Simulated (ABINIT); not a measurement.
# Ca2FeH6 (Fm-3m): G0W0 with ABINIT, start to end, part 2 of 3

Wanted: ground state, empty states, screening and self-energy for Ca2FeH6 (Fm-3m).

ABINIT 10.8.3.22 (patched build); LDA and many-body steps on it, plane waves. Known limits of the many-body steps: not at the basis limit; no spin polarisation; d states lean on the start; coarse k mesh.

So far. Step 2 (Ground state): The gap is indirect, with the least direct gap 0.007 eV higher.

**3. Bands along the symmetry lines**

Level of this step: DFT, LDA, plane waves, norm-conserving pseudopotentials (ABINIT).

The cheap functional maps the bands first; the places of the edges decide which points the dearer methods must see.

Input file run.abi:

```
acell 3*1.0 Angstrom
rprim 
  0.000000000000 3.496077550000 3.496077550000
  3.496077550000 0.000000000000 3.496077550000
  3.496077550000 3.496077550000 0.000000000000
ntypat 3
znucl 20 26 1
natom 9
typat 1 1 2 3 3 3 3 3 3
xred 
  0.250000000000 0.250000000000 0.250000000000
  0.750000000000 0.750000000000 0.750000000000
  0.000000000000 0.000000000000 0.000000000000
  0.771967350000 0.228032650000 0.228032650000
  0.228032650000 0.771967350000 0.771967350000
  0.228032650000 0.771967350000 0.228032650000
  0.771967350000 0.228032650000 0.771967350000
  0.228032650000 0.228032650000 0.771967350000
  0.771967350000 0.771967350000 0.228032650000
pp_dirpath "pseudos"
pseudos "Ca.upf, Fe.upf, H.upf"
ecut 39
iscf -2
irdden 1
kptopt 0
nkpt 26
kpt 
  0.00000000 0.00000000 0.00000000
  0.12500000 0.00000000 0.12500000
  0.25000000 0.00000000 0.25000000
  0.37500000 0.00000000 0.37500000
  0.50000000 0.00000000 0.50000000
  0.53125000 0.06250000 0.53125000
  0.56250000 0.12500000 0.56250000
  0.59375000 0.18750000 0.59375000
  0.62500000 0.25000000 0.62500000
  0.37500000 0.37500000 0.75000000
  0.28125000 0.28125000 0.56250000
  0.18750000 0.18750000 0.37500000
  0.09375000 0.09375000 0.18750000
  0.00000000 0.00000000 0.00000000
  0.12500000 0.12500000 0.12500000
  0.25000000 0.25000000 0.25000000
  0.37500000 0.37500000 0.37500000
  0.50000000 0.50000000 0.50000000
  0.50000000 0.43750000 0.56250000
  0.50000000 0.37500000 0.62500000
  0.50000000 0.31250000 0.68750000
  0.50000000 0.25000000 0.75000000
  0.50000000 0.18750000 0.68750000
  0.50000000 0.12500000 0.62500000
  0.50000000 0.06250000 0.56250000
  0.50000000 0.00000000 0.50000000
istwfk *1
nband 28
nbdbuf 2
tolwfr 1e-08
nstep 40
prtwf 0
prtvol 0
indata_prefix "in"
outdata_prefix "out"
tmpdata_prefix "tmp"
```

On the command line:

```console
abinit run.abi > log
```

Numbers of over 12 decimals in the logs are rounded to 6 here.

Log:

```text
.Version 10.8.3.22 of ABINIT. v10.8.2 released Aug 2026.

 Symmetries : space group Fm -3 m (#225); Bravais cF (face-center cubic)
[... echo of the input left out ...]
== DATASET  1 ==================================================================
-   mpi_nproc: 1, omp_nthreads: -1 (-1 if OMP is not activated)

--- !DatasetInfo
iteration_state: {dtset: 1, }
dimensions: {natom: 9, nkpt: 26, mband: 28, nsppol: 1, nspinor: 1, nspden: 1, mpw: 6754, }
cutoff_energies: {ecut:  39.0, pawecutdg:  -1.0, }
electrons: {nelect:   4.20000000E+01, charge:   0.00000000E+00, occopt:   1.00000000E+00, tsmear:   1.00000000E-02, }

 Real(R)+Recip(G) space primitive vectors, cartesian coordinates (Bohr,Bohr^-1):
 R(1)=  0.0000000  6.6066291  6.6066291  G(1)= -0.0756816  0.0756816  0.0756816
 R(2)=  6.6066291  0.0000000  6.6066291  G(2)=  0.0756816 -0.0756816  0.0756816
 R(3)=  6.6066291  6.6066291  0.0000000  G(3)=  0.0756816  0.0756816 -0.0756816
 Unit cell volume ucvol=  5.7672632E+02 bohr^3
 Angles (23,13,12)=  6.00000000E+01  6.00000000E+01  6.00000000E+01 degrees

 getcut: wavevector=  0.0000  0.0000  0.0000  ngfft=  54  54  54
         ecut(hartree)=     39.000   => boxcut(ratio)=   2.05660

--- Pseudopotential description ------------------------------------------------
- Ca Generated using ONCVPSP code by D. R. Hamann
- 20.00000  10.00000  180309                  znucl, zion, pspdat
12 -1012 2 -1 1724                            pspcod,pspxc,lmax,lloc,mmax
     nproj     2     2     2
  pspatm : epsatm=   12.51424511
         --- l  ekb(1:nproj) -->
             0   10.026170    0.975458
             1    2.942990    0.445396
             2   -3.490458   -1.115963
 pspatm: atomic psp has been read  and splines computed

- Fe Generated using ONCVPSP code by D. R. Hamann
- 26.00000  16.00000  180309                  znucl, zion, pspdat
12 -1012 2 -1 1408                            pspcod,pspxc,lmax,lloc,mmax
     nproj     2     2     2
  pspatm : epsatm=   15.14527392
         --- l  ekb(1:nproj) -->
[...]
pspatm: atomic psp has been read  and splines computed

- H Generated using ONCVPSP code by D. R. Hamann
-  1.00000   1.00000  180309                  znucl, zion, pspdat
12 -1012 1 -1 1180                            pspcod,pspxc,lmax,lloc,mmax
     nproj     2     1     0
  pspatm : epsatm=    0.35439867
         --- l  ekb(1:nproj) -->
[...]
1   -0.275071
 pspatm: atomic psp has been read  and splines computed

--------------------------------------------------------------------------------

================================================================================
 prteigrs : about to open file out_EIG
 Non-SCF case, kpt    1 (  0.00000  0.00000  0.00000), residuals and eigenvalues=
  7.62E-09  1.94E-09  2.11E-09  5.09E-09  4.76E-09  6.69E-09  2.57E-09  4.49E-09
[...]
Non-SCF case, kpt   26 (  0.50000  0.00000  0.50000), residuals and eigenvalues=
[...]
-3.0779E-02  1.4410E-02  2.6417E-02  6.8404E-02  8.3846E-02  8.3846E-02
  1.5349E-01  1.7573E-01  1.7573E-01  2.2037E-01  2.8044E-01  2.9302E-01
[...]
--- !ResultsGS
iteration_state: {dtset: 1, }
comment   : Summary of ground state results
lattice_vectors:
- [  0.0000000,   6.6066291,   6.6066291, ]
- [  6.6066291,   0.0000000,   6.6066291, ]
- [  6.6066291,   6.6066291,   0.0000000, ]
lattice_lengths: [   9.34318,    9.34318,    9.34318, ]
lattice_angles: [ 60.000,  60.000,  60.000, ] # degrees, (23, 13, 12)
lattice_volume:   5.7672632E+02
convergence: {deltae:  0.000E+00, res2:  0.000E+00, residm:  9.995E-09, diffor:  0.000E+00, }
etotal    :  -2.06246115E+02
entropy   :   0.00000000E+00
fermie    :   1.75970476E-01
cartesian_stress_tensor: null
pressure_GPa: null
xred      :
- [  2.5000E-01,   2.5000E-01,   2.5000E-01, Ca]
- [  7.5000E-01,   7.5000E-01,   7.5000E-01, Ca]
- [  0.0000E+00,   0.0000E+00,   0.0000E+00, Fe]
- [  7.7197E-01,   2.2803E-01,   2.2803E-01,  H]
- [  2.2803E-01,   7.7197E-01,   7.7197E-01,  H]
- [  2.2803E-01,   7.7197E-01,   2.2803E-01,  H]
- [  7.7197E-01,   2.2803E-01,   7.7197E-01,  H]
- [  2.2803E-01,   2.2803E-01,   7.7197E-01,  H]
- [  7.7197E-01,   7.7197E-01,   2.2803E-01,  H]
cartesian_forces: null
force_length_stats: {min: null, max: null, mean: null, }

 Integrated electronic density in atomic spheres:
 ------------------------------------------------
 Atom  Sphere_radius  Integrated_density
[...]
================================================================================

 ----iterations are completed or convergence reached----

 Mean square residual over all n,k,spin=   61.826E-10; max=  99.954E-10
 reduced coordinates (array xred) for    9 atoms
[...]
0.228032650000      0.228032650000      0.771967350000
       0.771967350000      0.771967350000      0.228032650000

 cartesian coordinates (angstrom) at end:
[...]
length scales=  1.889726125908  1.889726125908  1.889726125908 bohr
              =  1.000000000000  1.000000000000  1.000000000000 angstroms
 prteigrs : about to open file out_EIG
 Eigenvalues (hartree) for nkpt=  26  k points:
 kpt#   1, nband= 28, wtk=  1.00000, kpt=  0.0000  0.0000  0.0000 (reduced coord)
[...]
kpt#   2, nband= 28, wtk=  1.00000, kpt=  0.1250  0.0000  0.1250 (reduced coord)
[...]
kpt#   3, nband= 28, wtk=  1.00000, kpt=  0.2500  0.0000  0.2500 (reduced coord)
[...]
kpt#  25, nband= 28, wtk=  1.00000, kpt=  0.5000  0.0625  0.5625 (reduced coord)
[...]
0.31843    0.32873    0.36594    0.36810
 kpt#  26, nband= 28, wtk=  1.00000, kpt=  0.5000  0.0000  0.5000 (reduced coord)
[...]
-0.58794   -0.57834   -0.57834   -0.57743   -0.03078    0.01441    0.02642    0.06840
   0.08385    0.08385    0.15349    0.17573    0.17573    0.22037    0.28044    0.29302
   0.32717    0.32717    0.36592    0.36711

== END DATASET(S) ==============================================================
================================================================================

 -outvars: echo values of variables after computation  --------
            nband          28
             nkpt          26
          spgroup         225
 [... the other variables as echoed above ...]

 Calculation completed.
```

Run time: 3 min. Hardware: 1 MPI rank of Arm Neoverse V1, shared host; peak memory 0.14 GiB.

This step gave:

| Quantity | Value |
| --- | --- |
| gap | 1.206 eV |
| k of the valence top | 0.5, 0.25, 0.75 |
| k of the conduction bottom | 0.5, 0, 0.5 |
| least direct gap | 1.215 eV |

The gap is 1.206 eV, −0.002 eV from the run before at this level.

Electronic bands along the path, in eV, zero at the top of the highest filled band:

| point | band 18 | band 19 | band 20 | band 21 | band 22 | band 23 | band 24 | band 25 |
| --- | --- | --- | --- | --- | --- | --- | --- | --- |
| Γ | -2.97 | -0.07 | -0.07 | -0.07 | 2.68 | 2.68 | 4.56 | 6.13 |
| halfway | -2.74 | -0.30 | -0.04 | -0.04 | 2.03 | 2.74 | 4.14 | 4.82 |
| X | -2.51 | -0.61 | -0.01 | -0.01 | 1.21 | 2.84 | 3.18 | 4.11 |
| halfway | -2.40 | -0.51 | -0.02 | -0.01 | 1.30 | 2.92 | 3.23 | 3.71 |
| U | -2.24 | -0.33 | -0.05 | -0.03 | 1.51 | 3.16 | 3.16 | 3.38 |
| jump to K | -2.24 | -0.33 | -0.05 | -0.03 | 1.51 | 3.16 | 3.16 | 3.38 |
| halfway | -2.39 | -0.18 | -0.09 | -0.07 | 2.47 | 2.52 | 4.12 | 4.60 |
| Γ | -2.97 | -0.07 | -0.07 | -0.07 | 2.68 | 2.68 | 4.56 | 6.13 |
| halfway | -2.58 | -0.17 | -0.08 | -0.08 | 2.61 | 2.61 | 4.53 | 4.98 |
| L | -2.22 | -0.25 | -0.09 | -0.09 | 2.59 | 2.59 | 3.47 | 4.17 |
| halfway | -2.21 | -0.17 | -0.13 | -0.05 | 1.90 | 2.73 | 3.62 | 3.66 |
| W | -2.27 | -0.17 | -0.17 | 0.00 | 1.62 | 2.99 | 3.25 | 3.25 |
| halfway | -2.36 | -0.42 | -0.05 | 0.00 | 1.38 | 2.99 | 3.26 | 3.47 |
| X | -2.51 | -0.61 | -0.01 | -0.01 | 1.21 | 2.84 | 3.18 | 4.11 |

**4. Empty states on the mesh, 2×2×2 mesh, 173 bands**

The sums over transitions need many empty states on a uniform mesh; this step solves for them.

Input file run.abi:

```
acell 3*1.0 Angstrom
rprim 
  0.000000000000 3.496077550000 3.496077550000
  3.496077550000 0.000000000000 3.496077550000
  3.496077550000 3.496077550000 0.000000000000
ntypat 3
znucl 20 26 1
natom 9
typat 1 1 2 3 3 3 3 3 3
xred 
  0.250000000000 0.250000000000 0.250000000000
  0.750000000000 0.750000000000 0.750000000000
  0.000000000000 0.000000000000 0.000000000000
  0.771967350000 0.228032650000 0.228032650000
  0.228032650000 0.771967350000 0.771967350000
  0.228032650000 0.771967350000 0.228032650000
  0.771967350000 0.228032650000 0.771967350000
  0.228032650000 0.228032650000 0.771967350000
  0.771967350000 0.771967350000 0.228032650000
pp_dirpath "pseudos"
pseudos "Ca.upf, Fe.upf, H.upf"
ecut 39
ngkpt 2 2 2
nshiftk 1
shiftk 0 0 0
kptopt 1
chksymbreak 0
iscf -2
irdden 1
istwfk *1
nband 173
nbdbuf 14
tolwfr 1e-09
nstep 60
prtvol 0
indata_prefix "in"
outdata_prefix "out"
tmpdata_prefix "tmp"
```

On the command line:

```console
abinit run.abi > log
```

Log:

```text
.Version 10.8.3.22 of ABINIT. v10.8.2 released Aug 2026.

 Symmetries : space group Fm -3 m (#225); Bravais cF (face-center cubic)
[... echo of the input left out ...]
== DATASET  1 ==================================================================
-   mpi_nproc: 1, omp_nthreads: -1 (-1 if OMP is not activated)

--- !DatasetInfo
iteration_state: {dtset: 1, }
dimensions: {natom: 9, nkpt: 3, mband: 173, nsppol: 1, nspinor: 1, nspden: 1, mpw: 6754, }
cutoff_energies: {ecut:  39.0, pawecutdg:  -1.0, }
electrons: {nelect:   4.20000000E+01, charge:   0.00000000E+00, occopt:   1.00000000E+00, tsmear:   1.00000000E-02, }

 Real(R)+Recip(G) space primitive vectors, cartesian coordinates (Bohr,Bohr^-1):
 R(1)=  0.0000000  6.6066291  6.6066291  G(1)= -0.0756816  0.0756816  0.0756816
 R(2)=  6.6066291  0.0000000  6.6066291  G(2)=  0.0756816 -0.0756816  0.0756816
 R(3)=  6.6066291  6.6066291  0.0000000  G(3)=  0.0756816  0.0756816 -0.0756816
 Unit cell volume ucvol=  5.7672632E+02 bohr^3
 Angles (23,13,12)=  6.00000000E+01  6.00000000E+01  6.00000000E+01 degrees

 getcut: wavevector=  0.0000  0.0000  0.0000  ngfft=  54  54  54
         ecut(hartree)=     39.000   => boxcut(ratio)=   2.05660

--- Pseudopotential description ------------------------------------------------
- Ca Generated using ONCVPSP code by D. R. Hamann
- 20.00000  10.00000  180309                  znucl, zion, pspdat
12 -1012 2 -1 1724                            pspcod,pspxc,lmax,lloc,mmax
     nproj     2     2     2
  pspatm : epsatm=   12.51424511
         --- l  ekb(1:nproj) -->
             0   10.026170    0.975458
             1    2.942990    0.445396
             2   -3.490458   -1.115963
 pspatm: atomic psp has been read  and splines computed

- Fe Generated using ONCVPSP code by D. R. Hamann
- 26.00000  16.00000  180309                  znucl, zion, pspdat
12 -1012 2 -1 1408                            pspcod,pspxc,lmax,lloc,mmax
     nproj     2     2     2
  pspatm : epsatm=   15.14527392
         --- l  ekb(1:nproj) -->
[...]
pspatm: atomic psp has been read  and splines computed

- H Generated using ONCVPSP code by D. R. Hamann
-  1.00000   1.00000  180309                  znucl, zion, pspdat
12 -1012 1 -1 1180                            pspcod,pspxc,lmax,lloc,mmax
     nproj     2     1     0
  pspatm : epsatm=    0.35439867
         --- l  ekb(1:nproj) -->
[...]
1   -0.275071
 pspatm: atomic psp has been read  and splines computed

--------------------------------------------------------------------------------

================================================================================
 prteigrs : about to open file out_EIG
 Non-SCF case, kpt    1 (  0.00000  0.00000  0.00000), residuals and eigenvalues=
  1.43E-10  2.03E-10  1.76E-10  2.26E-10  8.03E-11  1.22E-10  1.18E-10  1.04E-10
[...]
-2.9425E+00 -1.7108E+00 -1.7108E+00 -1.7108E+00 -1.2716E+00 -1.2691E+00
 -5.8631E-01 -5.8631E-01 -5.8631E-01 -5.7921E-01 -5.7921E-01 -5.7921E-01
 -1.0154E-01  5.0706E-02  5.0706E-02  6.6866E-02  6.6866E-02  6.6866E-02
[...]
2.6730E+00  2.6861E+00  2.6862E+00  2.6862E+00  2.7628E+00  2.7829E+00
  2.7829E+00  2.7829E+00  2.7893E+00  2.8312E+00  2.8312E+00  2.8318E+00
  2.8416E+00  2.8416E+00  2.8438E+00  2.8572E+00  2.8572E+00
 prteigrs : prtvol=0 or 1, do not print more k-points.

--- !ResultsGS
iteration_state: {dtset: 1, }
comment   : Summary of ground state results
lattice_vectors:
- [  0.0000000,   6.6066291,   6.6066291, ]
- [  6.6066291,   0.0000000,   6.6066291, ]
- [  6.6066291,   6.6066291,   0.0000000, ]
lattice_lengths: [   9.34318,    9.34318,    9.34318, ]
lattice_angles: [ 60.000,  60.000,  60.000, ] # degrees, (23, 13, 12)
lattice_volume:   5.7672632E+02
convergence: {deltae:  0.000E+00, res2:  0.000E+00, residm:  9.980E-10, diffor:  0.000E+00, }
etotal    :  -2.06246115E+02
entropy   :   0.00000000E+00
fermie    :   1.75970476E-01
cartesian_stress_tensor: null
pressure_GPa: null
xred      :
- [  2.5000E-01,   2.5000E-01,   2.5000E-01, Ca]
- [  7.5000E-01,   7.5000E-01,   7.5000E-01, Ca]
- [  0.0000E+00,   0.0000E+00,   0.0000E+00, Fe]
- [  7.7197E-01,   2.2803E-01,   2.2803E-01,  H]
- [  2.2803E-01,   7.7197E-01,   7.7197E-01,  H]
- [  2.2803E-01,   7.7197E-01,   2.2803E-01,  H]
- [  7.7197E-01,   2.2803E-01,   7.7197E-01,  H]
- [  2.2803E-01,   2.2803E-01,   7.7197E-01,  H]
- [  7.7197E-01,   7.7197E-01,   2.2803E-01,  H]
cartesian_forces: null
force_length_stats: {min: null, max: null, mean: null, }

 Integrated electronic density in atomic spheres:
 ------------------------------------------------
 Atom  Sphere_radius  Integrated_density
[...]
================================================================================

 ----iterations are completed or convergence reached----

 Mean square residual over all n,k,spin=   32.423E-11; max=  99.796E-11
 reduced coordinates (array xred) for    9 atoms
[...]
0.228032650000      0.228032650000      0.771967350000
       0.771967350000      0.771967350000      0.228032650000

 cartesian coordinates (angstrom) at end:
    1      1.748039     1.748039     1.748039
    2      5.244116     5.244116     5.244116
    3      0.000000     0.000000     0.000000
[...]
8      3.496078     3.496078     1.594440
    9      3.496078     3.496078     5.397715
 length scales=  1.889726125908  1.889726125908  1.889726125908 bohr
              =  1.000000000000  1.000000000000  1.000000000000 angstroms
 prteigrs : about to open file out_EIG
 Eigenvalues (hartree) for nkpt=   3  k points:
 kpt#   1, nband=173, wtk=  0.12500, kpt=  0.0000  0.0000  0.0000 (reduced coord)
[...]
2.60801    2.60801    2.67302    2.67302    2.67302    2.68606    2.68618    2.68618
   2.76278    2.78285    2.78285    2.78285    2.78933    2.83118    2.83118    2.83179
   2.84160    2.84160    2.84382    2.85719    2.85720
 prteigrs : prtvol=0 or 1, do not print more k-points.

== END DATASET(S) ==============================================================
================================================================================

 -outvars: echo values of variables after computation  --------
            nband         173
             nkpt           3
          spgroup         225
 [... the other variables as echoed above ...]

 Calculation completed.
```

Run time: 2.1 min. Hardware: 1 MPI rank; peak memory 0.13 GiB.

Numbers from this step:

| Property | Result |
| --- | --- |
| gap | 1.215 eV |
| k of the valence top | 0.5, 0.5, 0 |
| k of the conduction bottom | 0.5, 0.5, 0 |
| least direct gap | 1.215 eV |
| k points computed | 3 |
| lowest point of the top converged band, above the valence top | 68.3128 eV |

On this mesh the gap is 1.215 eV.

**5. Screening, 2×2×2 mesh, 159 bands, screening to 176.9 eV**

The RPA dielectric matrix is built and inverted for each q.

This step: RPA screening on LDA, plane waves, norm-conserving pseudopotentials.

run.abi, as its differences from that of step 4:

```diff
@@ -27,10 +27,11 @@
 chksymbreak 0
-iscf -2
-irdden 1
 istwfk *1
-nband 173
-nbdbuf 14
-tolwfr 1e-09
-nstep 60
-prtvol 0
+occopt 1
+irdwfk 1
+optdriver 3
+nband 159
+ecuteps 6.5
+inclvkb 2
+awtr 1
+symchi 1
 indata_prefix "in"
```

On the command line:

```console
abinit run.abi > log
```

Log:

```text
.Version 10.8.3.22 of ABINIT. v10.8.2 released Aug 2026.

 Symmetries : space group Fm -3 m (#225); Bravais cF (face-center cubic)
[... echo of the input left out ...]
== DATASET  1 ==================================================================
-   mpi_nproc: 1, omp_nthreads: -1 (-1 if OMP is not activated)

--- !DatasetInfo
iteration_state: {dtset: 1, }
dimensions: {natom: 9, nkpt: 3, mband: 159, nsppol: 1, nspinor: 1, nspden: 1, mpw: 6754, }
cutoff_energies: {ecut:  39.0, pawecutdg:  -1.0, }
electrons: {nelect:   4.20000000E+01, charge:   0.00000000E+00, occopt:   1.00000000E+00, tsmear:   1.00000000E-02, }

 SCREENING: Calculation of the susceptibility and dielectric matrices

 Based on a program developped by R.W. Godby, V. Olevano, G. Onida, and L. Reining.
 Incorporated in ABINIT by V. Olevano, G.-M. Rignanese, and M. Torrent.
.Using double precision arithmetic ; gwpc =  8

[... cell and pseudopotentials left out ...]
--------------------------------------------------------------------------------

 ==== K-mesh for the wavefunctions ====
 Number of points in the irreducible wedge :     3
[... list of points left out ...]
 Together with 48 symmetry operations and time-reversal symmetry
 yields     8 points in the full Brillouin Zone.

 ==== Q-mesh for the screening function ====
 Number of points in the irreducible wedge :     3
[... list of points left out ...]
 Together with 48 symmetry operations and time-reversal symmetry
 yields     8 points in the full Brillouin Zone.

 setmesh: FFT mesh size selected  =    40x   40x   40
          total number of points  =        64000

 vcoul_init : cutoff-mode = AUXILIARY_FUNCTION
 q-points for optical limit:   1
     1)      0.000010    0.000020    0.000030

- screening: taking advantage of time-reversal symmetry
- Maximum band index for partially occupied states nbvw = 21
- Remaining bands to be divided among processors   nbcw = 138
- Number of bands treated by each node ~138

 Number of electrons calculated from density =   42.0000; Expected =   42.0000
 average of density, n =  0.072825
 r_s =    1.4855
 omega_plasma =   26.0313 [eV]

 calculating chi0 at frequencies [eV] :
  1    0.000000E+00    0.000000E+00
  2    0.000000E+00    2.603127E+01

--------------------------------------------------------------------------------
  q-point number  1        q = ( 0.000000, 0.000000, 0.000000) [r.l.u.]
--------------------------------------------------------------------------------
[... chi0 elements left out ...]
 For q-point:  0.000010 0.000020 0.000030
  dielectric constant =   5.0595
  dielectric constant without local fields =   5.9362

  Average fulfillment of the sum rule on Im[epsilon] for q-point    1 :     60.72  [%]
[... wings left out ...]
  q-point number  2        q = ( 0.500000, 0.000000, 0.000000) [r.l.u.]
--------------------------------------------------------------------------------
[... chi0 elements left out ...]
  Average fulfillment of the sum rule on Im[epsilon] for q-point    2 :     64.63  [%]

 [... 1 further q-points ...]
```

The job ended after 79 s (1 MPI rank; peak memory 0.66 GiB).

Numbers from this step:

| Property | Result |
| --- | --- |
| ε∞ with local fields, on this mesh, along the program's q direction | 5.059 |
| the same without local fields | 5.936 |
| plasma frequency | 26.03 eV |
| plane waves in the screening matrix | 459 |

Local fields lower ε∞ by 15 %. On a Γ-centred mesh this coarse the value itself is usually too large, while a short band sum pulls it down.

(Continued in part 3 of 3.)

[Paths, hosts, dates, memory and timing lines, banners, echoed tables and standing remarks are left out of the program output.]

[Logs are printed without paths, hosts, clocks, repeated set-up lines and the standing remarks that a program may print on its own settings, such as how far it seeks lower states.]

[Runs of the session that timed out or met a known fault of the program may be left out.]

[Hosts, paths, dates, database ids (printed as entryN), source tags and the programs' standing remarks are cut or masked in the printed files.]

[G0W0 gaps are taken among the corrected bands and points alone; a level outside them can change the order at an edge.]

[Where the unnamed code stands beside ABINIT at settings called matched, ABINIT's density can come from a denser mesh and the files from another edition; pairs whose starting gaps differed by over 0.03 eV were left out, so agreement reads better than it is.]
